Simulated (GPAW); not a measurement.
# A resonance of the Mo L₃ edge of Mo (Im-3m) against bond length

The cell was scaled uniformly, with the atoms at fixed fractional places, and the Mo L₃ spectrum of atom 1 (8 Mo at 2.73 Å and 6 Mo at 3.15 Å (cube and octahedron, as in bcc, site symmetry m-3m) at V × 1) was computed each time (GPAW, revPBE, excited-electron core hole (neutral cell), 8-atom cell with 5.5 Å between holes, 8×8×8 k points, dipole transitions, Gaussian full width 1.78 eV up to 4 eV, rising linearly to 3.5 eV at 25 eV). One of the maxima over 12 eV that can be followed through the series is drawn at random; its energy counts from each run's own zero, the lowest empty level, and is refined by a parabola through three grid points.

| volume | nearest distance R (Å) | maximum (eV) |
| --- | --- | --- |
| V × 0.94 | 2.670 | 13.15 |
| V × 0.97 | 2.698 | 12.75 |
| V × 1 | 2.725 | 12.36 |
| V × 1.03 | 2.752 | 11.96 |
| V × 1.06 | 2.779 | ? |

Question: A scattering resonance should follow E = a + b/R². Fit this to the given rows and predict the maximum at V × 1.06.

With x = 1/R²: 0.14027, 0.13738, 0.13467 and 0.13204 Å⁻², mean 0.13609; the mean of E is 12.555 eV. Σ(x − x̄)(E − Ē) = 0.005425 and Σ(x − x̄)² = 3.756e-05, so b = 144.5 eV Å² and a = 12.555 − 144.5 × 0.13609 = -7.10 eV. The line passes the given rows within 0.01 eV. At R = 2.779 Å, x = 0.12949 and E = 11.60 eV. The run gives 11.59 eV: the extrapolation misses by +0.01 eV, against a total move of 1.56 eV over the series. The offset a shouldn't be read as the rule's energy origin: the zero itself moves with volume. Over so small a range of R any smooth trend fits this form. Only the L₃ part is meant: spin–orbit coupling of the core level isn't computed and the L₂ copy isn't added. The script folds with a Gaussian, whereas the core hole's own line is a Lorentzian, so the onset is too steep and the first peak too high.

Measured cost of this study's runs, whether or not they are used above (GPAW, revPBE, Mo, cutoff 430 eV), all on 4 MPI ranks of Arm Neoverse V2, shared host:

| run | atoms | k-mesh | spectrum's k-mesh | empty bands | core hole | wall time |
| --- | --- | --- | --- | --- | --- | --- |
| SCF | 1 | 11×11×11 | – | – | – | 4.2 s |
| core-level spectrum | 8 | 5×5×5 | 8×8×8 | 117 | XCH | 87 s |
| core-level spectrum | 8 | 5×5×5 | 8×8×8 | 113 | XCH | 86 s |
| core-level spectrum | 8 | 5×5×5 | 8×8×8 | 115 | XCH | 85 s |
| core-level spectrum | 8 | 5×5×5 | 8×8×8 | 119 | XCH | 96 s |
| core-level spectrum | 8 | 5×5×5 | 8×8×8 | 122 | XCH | 98 s |

[Hosts, paths, dates, database ids (printed as entryN), source tags and the programs' standing remarks are cut or masked in the printed files.]

[Lists of maxima count a maximum above −3 eV only where it reaches 4 % of the highest in the window and stands out from its surroundings by 2 % of it (1.5 % where it reaches 55 %); shoulders and weaker maxima are passed over, and of the rest the first, up to two pre-edge ones and the few strongest are named.]
